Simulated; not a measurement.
# Optical spectrum of Te2Mo (model structure), level by level

Settings are changed, step by step, from a base run on Te2Mo (model structure). The structure is a model built here, which may or may not match a known phase.

Calculated with an electronic-structure code; DFT, PBE, plane-wave PAW, default files, scalar-relativistic, independent-particle optical response without local fields.

## Step 1: The starting structure

The cell holds 3 atoms: 2 Te and 1 Mo. Its edges and angles: a = 3.502 Å, b = 3.502 Å, c = 30.855 Å, α = 90.0°, β = 90.0°, γ = 120.0°. All W replaced by Mo in a single layer of Te2W. Vacuum lies along c. The height across the vacuum is the one that the program set for its solve, not the one typed.

## Step 2: Relaxation

Spectra hang on bond lengths, so the cell is first brought to its minimum.

This step: DFT, PBE, plane-wave PAW, default files, scalar-relativistic, relaxation.

The input, input.yaml:

```yaml
crystal:
  lattice:
    - [3.50206483, 0.0, 0.0]
    - [-1.75103241, 3.03287711, 0.0]
    - [0.0, 0.0, 19.58657358]
  atoms:
    - { symbol: Te, position: [0.0, 0.0, 0.59005189] }
    - { symbol: Te, position: [0.0, 0.0, 0.40994811] }
    - { symbol: Mo, position: [0.66666667, 0.33333333, 0.5] }
  periodic: [true, true, false]
kpoints:
  mp_grid: { grid: [9, 9, 1] }
scf:
  occupations: { method: fermi_dirac, width: 0.05 }
hamiltonian:
  xc: pbe
  pseudopotentials: { kind: paw }
output:
  forces: true
  stress: true
relax:
  f_tol: 0.02
  max_steps: 50
  cell: {}
```

On the command line:

```sh
dft run input.yaml --threads 4 --pin off --max-ram 8192MiB --backend cpu --events-out ev --progress --plain --runs-dir out
```

Numbers of over 12 decimals in the logs are rounded to 6 here.

Log:

```text
[...]
cell:  # Å, volume = 337.7944 Å³
    - [3.555466, -2.9307698456474147e-9, 0.0]
    - [-1.777733, 3.079124, 0.0]
    - [0.0, 0.0, 30.855232]
  atoms:
    - { symbol: Te, position: [-8.635067971604496e-17, 6.167905696957429e-17, 0.375973] }
    - { symbol: Te, position: [-8.635067971604496e-17, 6.167905696957429e-17, 0.258816] }
    - { symbol: Mo, position: [0.666667, 0.333333, 0.317395] }
[key lines of the parts left out:]
SCF converged after 7 iterations
Free energy (F): -18916.729457 eV
Fermi energy:    -4.330547 eV
P = ½ c Tr σ = -0.0080 N/m
```

Elapsed: 12 s, on 4 threads of Intel Xeon Platinum 8375C at 2.90GHz (Ice Lake), shared host; peak memory 0.67 GiB; 39 s of CPU time.

With the open boundary the program solves in a cell lengthened to 30.9 Å along the normal; volumes below are of that cell.

Relaxation path:

```
step  energy less that of the first step (eV)  largest force component (eV/Å)  volume (Å³)
   1                                   0.0000                          0.9339       327.72
   2                                   0.1708                          1.5713       334.46
   3                                  -0.0712                          0.1706       338.80
   4                                  -0.0737                          0.0045       337.79
  5*                                  -0.0741                          0.0044       337.79
```

Relaxation steps marked * repeat the geometry before them on a plane-wave basis chosen anew for their cell, so energy and pressure can jump there. Relaxation step 2 was tried and not accepted.

Forces are held to the 12 operations that the run works with; a distortion that breaks them can't arise in this run.

```
cell as run  before  after  change
      a (Å)   3.502  3.555  +1.5 %
      b (Å)   3.502  3.555  +1.5 %
```

The atoms that moved most (Å, along periodic axes as changes of fractional coordinates times the final cell, across vacuum about the mean position):

```
atom     dx     dy      dz  length
 Te2  0.000  0.000  -0.044   0.044
 Te1  0.000  0.000   0.044   0.044
```

The relaxed structure:

```
Te Mo
1.0
     3.55547    0.00000    0.00000
    -1.77773    3.07912    0.00000
     0.00000    0.00000   30.85523
Te Mo
2 1
Direct
  0.00000 0.00000 0.37597
  0.00000 0.00000 0.25882
  0.66667 0.33333 0.31739
```

The relaxation ends with a largest force component of 0.0044 eV/Å.

## Step 3: Spectrum

The spectrum is a sum over vertical transitions between filled and empty bands at the fixed density, so many empty bands are needed.

This step: DFT, PBE, plane-wave PAW, default files, scalar-relativistic, independent-particle optical response without local fields.

The input, input.yaml:

```yaml
crystal:
  lattice:
    - [3.5554659682, -2.9e-09, 0.0]
    - [-1.7777329816, 3.0791238522, 0.0]
    - [0.0, 0.0, 18.61]
  atoms:
    - { symbol: Te, position: [0.0, 0.0, 0.5971223416] }
    - { symbol: Te, position: [0.0, 0.0, 0.4028776584] }
    - { symbol: Mo, position: [0.6666666667, 0.3333333333, 0.5] }
kpoints:
  mp_grid: { grid: [9, 9, 1] }
scf:
  occupations: { method: fixed }
hamiltonian:
  xc: pbe
  pseudopotentials: { kind: paw }
output:
  optics:
    e_range: [0, 12]
    de: 0.05
    sigma: 0.1
    nscf_kmesh: { grid: [15, 15, 1] }
    bands: { spectra_wanted_up_to: 12 }
```

Log:

```text
[...]
Crystal: 3 atoms, lattice volume = 203.737 Å³
Basis set: ecut = 420 eV, 3945 PW (Γ)
Bands: 28, of which v1, the nominal top of the filled ones, is band 23 counted from 1 (22 counted from 0)
[...]
k-points: 12 of 81 (time reversal used)
[...]
SCF 1 converged in 10 iterations: F = -18916.729527 eV  dr2 = 6.35e-12
[...]
SCF converged after 10 iterations
Free energy (F): -18916.729527 eV
[...]
Fermi energy:    1.452555 eV
[...]
(head of the table of spectra)
# eps_inf(xx yy zz) = 8.407315 8.407315 4.467366
# eps_inf_bands = all
# eps_inf_summed_bands(xx yy zz) = 8.352350 8.352350 4.415549
# eps_inf_completed(xx yy zz) = 8.407315 8.407315 4.467366
# k_sum = mesh_cells
# eps2_relative_error = 0.0012
# eps_inf_relative_error = 0.0038
# f_sum_n_eff(xx yy zz) = 24.299634 24.299634 24.640652 of n_electrons = 46.000000
# f_sum_n_eff_momentum_only(xx yy zz) = 17.984826 17.984826 18.119162
# n_bands = 58
# n_bands_set_by = photon_energy
# valid_up_to_ev = 16.551342
# evaluated_top_ev = 80.650000
# all_electron_strengths = true
# band_completion = completed
# lanczos_steps = 9
# wanted_up_to_ev = 12.000000
# change_inside_cells = 0.0007 (estimated)
```

Run time: 18 s. Hardware: 4 threads; peak memory 1.2 GiB.

Read-outs, printed or worked out from the files:

```
static polarisability along x                         : 10.97 Å
onset (0.5 % absorbance, or the direct gap if higher) : 1.077 eV
strongest absorbance peak                             : 4.893 eV
peak absorbance                                       : 24.60 %
least direct gap on the mesh                          : 1.077 eV
bands summed                                          : 58
spectra valid up to                                   : 16.55 eV
program's estimate of the k-sum error in Im epsilon   : 0.12 %
electrons in the f-sum                                : 24.30
```

The absorbance of the free sheet, E ∥ x or y has structure finer than the step of the table below, so its rows give means over 0.5 eV, whole bins alone (the curve runs from 0 to 12 eV). Peaks (eV: height): 1.75: 18.8, 2.95: 22.4, 3.55: 22.6, 4.90: 24.6, 6.85: 8.29, 7.85: 14.8, 8.45: 21.6.

Absorbance of the free sheet, E ∥ x or y against photon energy; means over each step:

```
photon energy (eV)  absorbance of the free sheet, E ∥ x or y (%)
               0.5                                             0
               1.0                                          1.49
               1.5                                          7.92
               2.0                                          11.5
               2.5                                          13.3
               3.0                                          21.1
               3.5                                          19.6
               4.0                                          14.9
               4.5                                          18.1
               5.0                                          18.8
               5.5                                          7.03
               6.0                                          6.63
               6.5                                          6.24
               7.0                                          6.15
               7.5                                          8.94
               8.0                                          13.5
               8.5                                          19.5
               9.0                                          15.2
               9.5                                          12.4
              10.0                                          9.77
              10.5                                          8.36
              11.0                                          8.82
              11.5                                          6.51
```

## Step 4: Spin-orbit coupling

Spin-orbit coupling splits p, d and f bands, most on heavy atoms, and doubles the states to solve for.

This step: DFT, PBE, plane-wave PAW, default files, with spin-orbit coupling, independent-particle optical response without local fields.

input.yaml, as its differences from that of step 3:

```diff
@@ -15,3 +15,6 @@
   xc: pbe
-  pseudopotentials: { kind: paw }
+  pseudopotentials: { kind: paw_fr }
+magnetization:
+  noncollinear: true
+  spin_orbit: true
 output:
```

Log:

```text
[...]
Crystal: 3 atoms, lattice volume = 203.737 Å³
Basis set: ecut = 420 eV, 3945 PW (Γ)
Bands: 56, of which v1, the nominal top of the filled ones, is band 46 counted from 1 (45 counted from 0)
[...]
k-points: 12 of 81 (time reversal used)
[...]
SCF 1 converged in 12 iterations: F = -18923.320875 eV  dr2 = 2.48e-13
[...]
SCF converged after 12 iterations
Magnetization: |M| = 0.0000 μB,  M = (+0.0000, +0.0000, +0.0000) μB
[...]
Free energy (F): -18923.320875 eV
[...]
Fermi energy:    1.579712 eV
[...]
(head of the table of spectra)
# eps_inf(xx yy zz) = 8.522577 8.522577 4.463534
# eps_inf_bands = all
# eps_inf_summed_bands(xx yy zz) = 8.466217 8.466217 4.410104
# eps_inf_completed(xx yy zz) = 8.522577 8.522577 4.463534
# k_sum = mesh_cells
# eps2_relative_error = 0.0009
# eps_inf_relative_error = 0.0038
# f_sum_n_eff(xx yy zz) = 24.096945 24.096945 24.430468 of n_electrons = 46.000000
# f_sum_n_eff_momentum_only(xx yy zz) = 17.902134 17.902134 18.037349
# n_bands = 114
# n_bands_set_by = photon_energy
# valid_up_to_ev = 15.971988
# evaluated_top_ev = 80.350000
# all_electron_strengths = true
# band_completion = completed
# lanczos_steps = 9
# wanted_up_to_ev = 12.000000
# change_inside_cells = 0.0007 (estimated)
```

Run time: 2.2 min. Hardware: 4 threads; peak memory 2.1 GiB.

Numbers from this step:

| Item | Value |
| --- | --- |
| static polarisability along x | 11.14 Å |
| onset (0.5 % absorbance, or the direct gap if higher) | 0.9426 eV |
| strongest absorbance peak | 2.976 eV |
| peak absorbance | 21.05 % |
| least direct gap on the mesh | 0.9426 eV |
| bands summed | 114 |
| spectra valid up to | 15.97 eV |
| program's estimate of the k-sum error in Im epsilon | 0.09 % |
| electrons in the f-sum | 24.10 |

The absorbance of the free sheet has structure finer than the step of the table below, so its rows give means over 0.25 eV, whole bins alone (the curve runs from 0 to 12 eV). Peaks (eV: height): base run 1.750: 18.8, 2.950: 22.4, 3.550: 22.6, 4.900: 24.6, 6.850: 8.29, 7.850: 14.8, 8.450: 21.6; spin-orbit coupling 1.750: 15.2, 3.600: 21.0, 4.700: 21.0, 7.800: 14.0, 8.400: 20.2.

The runs together. Table of absorbance of the free sheet by photon energy; means over each step:

```
photon energy (eV)  base run (%)  spin-orbit coupling (%)
              0.50             0                        0
              0.75       0.00158                   0.0662
              1.00          1.04                     1.56
              1.25          4.13                     3.68
              1.50          6.17                     7.61
              1.75          15.7                     14.6
              2.00          9.74                     10.3
              2.25          10.5                     11.6
              2.50          11.8                     15.7
              2.75          20.3                     17.3
              3.00          21.5                     20.0
              3.25          19.1                     19.1
              3.50          20.6                     20.3
              3.75          17.2                     16.6
              4.00          15.5                     14.1
              4.25          14.6                     14.6
              4.50          18.8                     18.8
              4.75          20.7                     20.3
              5.00          20.4                     18.2
              5.25          10.3                     13.0
              5.50          6.92                     8.09
              5.75          6.51                     6.95
              6.00          6.74                     6.94
              6.25          5.57                     5.91
              6.50          6.32                     6.64
              6.75          7.60                     7.44
              7.00          5.77                     5.85
              7.25          5.84                     5.83
              7.50          8.75                     8.88
              7.75          12.8                     13.0
              8.00          12.6                     12.0
              8.25          16.9                     17.2
              8.50          20.5                     19.6
              8.75          17.4                     17.3
              9.00          15.5                     14.9
              9.25          12.9                     13.3
              9.50          12.7                     12.7
              9.75          10.9                     11.3
             10.00          9.97                     9.97
             10.25          8.35                     8.73
             10.50          8.29                     8.17
             10.75          9.04                     8.85
             11.00          8.95                     8.89
             11.25          7.61                     7.85
             11.50          6.34                     6.56
             11.75          6.60                     6.85
```

The static polarisability goes from 11.0 to 11.1 Å, the least direct gap goes from 1.08 to 0.943 eV, the onset goes from 1.08 to 0.943 eV and the strongest peak, at 4.89 eV before, now lies at 2.98 eV (another peak of like height takes the lead), at 7.1 times the base run's time.

## Step 5: A changed input

In this try the input is made faulty on purpose, to show what that does.

This step: DFT, PBE, plane-wave PAW, default files, scalar-relativistic, independent-particle optical response without local fields.

input.yaml, as its differences from that of step 4:

```diff
@@ -13,8 +13,6 @@
   occupations: { method: fixed }
+  max_iter: 60
 hamiltonian:
   xc: pbe
-  pseudopotentials: { kind: paw_fr }
-magnetization:
-  noncollinear: true
-  spin_orbit: true
+  pseudopotentials: { kind: paw }
 output:
@@ -26 +24,2 @@
     bands: { spectra_wanted_up_to: 12 }
+    nbands: 2000
```

Log:

```text
Error: YAML parse error: error: line 25 column 5: unknown field `nbands`, expected one of e_range, de, sigma, scheme, scissors, drude_damping, nscf_kmesh, kdotp_interpolation, bands, direct_gap_floor, off_mesh_gap_check, smearing_carriers
  --> <input>:25:5
   |
23 |     nscf_kmesh: { grid: [15, 15, 1] }
24 |     bands: { spectra_wanted_up_to: 12 }
25 |     nbands: 2000
   |     ^ unknown field `nbands`, expected one of e_range, de, sigma, scheme, scissors, drude_damping, nscf_kmesh, kdotp_interpolation, bands, direct_gap_floor, off_mesh_gap_check, smearing_carriers
```

The job ended after 0.02 s (4 threads; peak memory 0.03 GiB).

The run ended with an error.

The program's message: “Error: YAML parse error: error: line 25 column 5: unknown field `nbands`, expected one of e_range, de, sigma, scheme, scissors, drude_damping, nscf_kmesh, kdotp_interpolation, bands, direct_gap_floor, …”

The change that led to it: output.optics.nbands = 2000.

The base run's input doesn't have this fault.

## Step 6: Open boundary along the normal

Images of the sheet along the normal can still act on each other, so their distance or their coupling is changed.

input.yaml, as its differences from that of step 5:

```diff
@@ -9,2 +9,3 @@
     - { symbol: Mo, position: [0.6666666667, 0.3333333333, 0.5] }
+  periodic: [true, true, false]
 kpoints:
@@ -13,3 +14,2 @@
   occupations: { method: fixed }
-  max_iter: 60
 hamiltonian:
@@ -24,2 +24 @@
     bands: { spectra_wanted_up_to: 12 }
-    nbands: 2000
```

Log:

```text
[...]
Crystal: 3 atoms, lattice volume = 339.705 Å³
Basis set: ecut = 420 eV, 6541 PW (Γ)
Bands: 28, of which v1, the nominal top of the filled ones, is band 23 counted from 1 (22 counted from 0)
[...]
k-points: 12 of 81 (time reversal used)
[...]
SCF 1 converged in 10 iterations: F = -18916.729463 eV  dr2 = 3.58e-12
[...]
SCF converged after 10 iterations
Free energy (F): -18916.729463 eV
[...]
Fermi energy:    -4.870289 eV
[...]
(head of the table of spectra)
# eps_inf(xx yy zz) = 5.442457 5.442457 3.079569
# eps_inf_bands = all
# eps_inf_summed_bands(xx yy zz) = 5.410573 5.410573 3.049468
# eps_inf_completed(xx yy zz) = 5.442457 5.442457 3.079569
# k_sum = mesh_cells
# eps2_relative_error = 0.0013
# eps_inf_relative_error = 0.0038
# f_sum_n_eff(xx yy zz) = 24.598556 24.598556 24.928046 of n_electrons = 46.000000
# f_sum_n_eff_momentum_only(xx yy zz) = 18.088835 18.088835 18.221019
# n_bands = 68
# n_bands_set_by = photon_energy
# valid_up_to_ev = 17.348214
# evaluated_top_ev = 81.500000
# all_electron_strengths = true
# band_completion = completed
# lanczos_steps = 8
# wanted_up_to_ev = 12.000000
# change_inside_cells = 0.0006 (estimated)
```

Elapsed: 36 s, on 4 threads; peak memory 1.3 GiB; 2.3 min of CPU time.

Read-outs, printed or worked out from the files:

* static polarisability along x: 10.97 Å
* onset (0.5 % absorbance, or the direct gap if higher): 1.077 eV
* strongest absorbance peak: 4.893 eV
* peak absorbance: 24.60 %
* least direct gap on the mesh: 1.077 eV
* bands summed: 68
* spectra valid up to: 17.35 eV
* program's estimate of the k-sum error in Im epsilon: 0.13 %
* electrons in the f-sum: 24.60

The absorbance of the free sheet has structure finer than the step of the table below, so its rows give means over 0.5 eV, whole bins alone (the curve runs from 0 to 12 eV). Peaks (eV: height): base run 1.75: 18.8, 2.95: 22.4, 3.55: 22.6, 4.90: 24.6, 6.85: 8.29, 7.85: 14.8, 8.45: 21.6; open boundary along the normal 1.75: 18.8, 2.95: 22.4, 3.55: 22.6, 4.90: 24.6, 6.85: 8.38, 7.85: 16.8, 8.35: 21.3.

The runs together. Table of absorbance of the free sheet by photon energy; means over each step:

```
photon energy (eV)  base run (%)  open boundary along the normal (%)
               0.5             0                                   0
               1.0          1.49                                1.49
               1.5          7.92                                7.92
               2.0          11.5                                11.5
               2.5          13.3                                13.3
               3.0          21.1                                21.1
               3.5          19.6                                19.6
               4.0          14.9                                14.9
               4.5          18.1                                18.1
               5.0          18.8                                18.8
               5.5          7.03                                7.03
               6.0          6.63                                6.63
               6.5          6.24                                6.31
               7.0          6.15                                6.00
               7.5          8.94                                8.42
               8.0          13.5                                14.9
               8.5          19.5                                17.8
               9.0          15.2                                16.4
               9.5          12.4                                12.6
              10.0          9.77                                9.19
              10.5          8.36                                8.71
              11.0          8.82                                8.18
              11.5          6.51                                7.17
```

The static polarisability stays at 11.0 Å, the least direct gap stays at 1.08 eV, the onset stays at 1.08 eV and the strongest peak stays at 4.89 eV, at 2.0 times the base run's time.

(Continued in part 2 of 2.)

[Logs are printed without paths, hosts, clocks, repeated set-up lines and the standing remarks that a program may print on its own settings, such as how far it seeks lower states.]

[Hosts, paths, dates, database ids (printed as entryN), source tags and the programs' standing remarks are cut or masked in the printed files.]
